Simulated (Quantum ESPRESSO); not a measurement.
Consider TiRu (Pm-3m).

```
CELL_PARAMETERS angstrom
3.06700 0.00000 0.00000
0.00000 3.06700 0.00000
0.00000 0.00000 3.06700
ATOMIC_POSITIONS crystal
Ru 0.00000 0.00000 0.00000
Ti 0.50000 0.50000 0.50000
```

Absorber: atom 2, with 8 Ru at 2.66 Å and 6 Ti at 3.07 Å (cube and octahedron, as in bcc, site symmetry m-3m). Method: Quantum ESPRESSO XSpectra, LDA, excited-electron core hole (neutral cell), 16-atom cell with 6.1 Å between holes, 4×4×4 k points, dipole transitions, Lorentzian half width 0.47 eV up to 4 eV, rising linearly to 4 eV at 25 eV.

Question: Where do the maxima of the Ti K edge fall?

Main maxima up to 30 eV above the zero (height): 1.6 eV (0.49), 6.7 eV (0.73) and 17.2 eV (1.49). A K edge sees empty p states. The weak features of the first eV are p character mixed into the empty d bands; the main 4p edge lies above them. The total-energy difference is 4971.32 eV. One term is added: -22.68 eV, since the hole is spin-paired here and a spin-polarised one costs that much less in the free atom (computed apart). The photon energy is then 4948.64 eV. The tabulated edge of the element is 4966 eV. The functional leaves an error in such absolute values: in the free atom LDA prices this hole 13.2 eV below PBE (computed apart), and PBE is itself good to a few eV.

The Ti K spectrum (energy from the energy zero of the input (xe0, at the border of filled and empty states); intensity scaled to a mean of 1 over the first 20 eV; the points at xe0, where the cut of filled states can leave a spike, are interpolated):

| E (eV) | intensity |
| --- | --- |
| -2.00 | 0.04 |
| -1.25 | 0.06 |
| -0.50 | 0.11 |
| 0.25 | 0.26 |
| 1.00 | 0.42 |
| 1.75 | 0.48 |
| 2.50 | 0.41 |
| 3.25 | 0.38 |
| 4.00 | 0.54 |
| 4.75 | 0.65 |
| 5.50 | 0.68 |
| 6.25 | 0.71 |
| 7.00 | 0.72 |
| 7.75 | 0.69 |
| 8.50 | 0.75 |
| 9.25 | 0.89 |
| 10.00 | 1.05 |
| 10.75 | 1.20 |
| 11.50 | 1.31 |
| 12.25 | 1.40 |
| 13.00 | 1.45 |
| 13.75 | 1.47 |
| 14.50 | 1.47 |
| 15.25 | 1.46 |
| 16.00 | 1.47 |
| 16.75 | 1.48 |
| 17.50 | 1.48 |
| 18.25 | 1.45 |
| 19.00 | 1.40 |
| 19.75 | 1.34 |
| 20.50 | 1.28 |
| 21.25 | 1.24 |
| 22.00 | 1.21 |
| 22.75 | 1.20 |
| 23.50 | 1.19 |
| 24.25 | 1.19 |
| 25.00 | 1.19 |
| 25.75 | 1.19 |
| 26.50 | 1.18 |
| 27.25 | 1.18 |
| 28.00 | 1.17 |
| 28.75 | 1.16 |
| 29.50 | 1.16 |
| 30.25 | 1.16 |
| 31.00 | 1.17 |
| 31.75 | 1.17 |

Quadrupole 1s→3d transitions, which feed the pre-edge, are not in the dipole spectrum. The holes are only 6.1 Å apart, so the shape is probably not converged with cell size; no larger cell was run here. The structure is a published determination, not relaxed.

What the underlying runs cost (LDA, TiRu, cutoff 52 Ry), on shared hosts:

| program | run | atoms | k-mesh | core hole | hardware | wall time |
| --- | --- | --- | --- | --- | --- | --- |
| Quantum ESPRESSO's pw.x | SCF | 2 | 9×9×9 | – | 4 MPI ranks of Arm Neoverse V1 | 5.1 s |
| Quantum ESPRESSO's pw.x | SCF | 16 | 4×4×4 | XCH | 4 MPI ranks of Arm Neoverse V1 | 3.1 min |
| Quantum ESPRESSO's xspectra.x | a stored spectrum broadened anew | 16 | 4×4×4 | XCH | 1 thread of Arm Neoverse V1 | 1.2 s |

Each time is that of one step. Some steps read the files of earlier runs, which need not all be listed here.

[Banner, clock and machine lines of the logs are left out without a mark of their own.]

[Logs are printed without paths, hosts, clocks, repeated set-up lines and the standing remarks that a program may print on its own settings, such as how far it seeks lower states.]

[Hosts, paths, dates, database ids (printed as entryN), source tags and the programs' standing remarks are cut or masked in the printed files.]

[Lists of maxima count a maximum above −3 eV only where it reaches 4 % of the highest in the window and stands out from its surroundings by 2 % of it (1.5 % where it reaches 55 %); shoulders and weaker maxima are passed over, and of the rest the first, up to two pre-edge ones and the few strongest are named.]

[This study's Quantum ESPRESSO runs used version 7.5.]
